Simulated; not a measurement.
# Bilayer GaSe in a field along the normal: induced dipole (PBEsol)

A gate puts a field across bilayer GaSe. How large is the induced dipole, and what happens to the gap?

All values are computed: unnamed code, PBEsol, plane waves, no spin–orbit coupling; sawtooth field with a dipole correction, atoms held at their zero-field places, cell area 12.13 Å². The field is the one in the vacuum. Energy changes count from the zero-field run.

| field (V/Å) | dipole (e·Å) | energy change (meV) | gap on the path (eV) |
| --- | --- | --- | --- |
| 0.05 | 0.045 | -1.1 | 1.46 |
| 0.1 | ? | ? | ? |
| 0.2 | 0.180 | -18.0 | 1.44 |
| 0.3 | 0.270 | -40.5 | 1.41 |
| 0.4 | 0.360 | -72.0 | 1.36 |

**Fit.** A least-squares line through the shown values, as rounded, is dipole = 0.000 + 0.9 × field (V/Å); it misses them by 0.000 e·Å at most. The fit misses the rows by 0.000 e·Å on average, and their plain mean by 0.101 e·Å, so the fit does better. The slope is the electronic polarisability of the cell, α = 0.9 e·Å²/V. It also sets the energy, −αF²/2 for a sheet without a dipole of its own: -72.0 meV at 0.4 V/Å. From the weakest to the strongest field the gap on the path changes by -0.10 eV, since the field shifts the levels of one sheet against the other.

**The withheld row.** The prediction is 0.000 + 0.9 × (0.1) = 0.090 e·Å. The run gave dipole 0.090 e·Å, energy change -4.5 meV, gap on the path 1.46 eV. The miss in dipole is +0.000 e·Å, within the scatter of the fitted rows. The mean of the shown rows would have missed by -0.124 e·Å.

Ions don't move, so the lattice part of the screening is missing; semilocal functionals overestimate polarisabilities somewhat.

Wall times in the study that this comes from, which may hold more runs than are used here (GaSe, 8 atoms, cutoff 420 eV), all on 4 threads of Intel Xeon at 2.50GHz (Skylake/Cascade Lake), shared host:

| run | level | k-mesh | runs | wall time |
| --- | --- | --- | --- | --- |
| relaxation of atoms | PBEsol+D3(BJ) | 6×6×1 | 1 | 19 s |
| SCF, states at listed k-points and DOS | PBEsol | 12×12×1 | 1 | 38 s |
| SCF and bands | PBEsol | 12×12×1 | 5 | 65 to 70 s each |
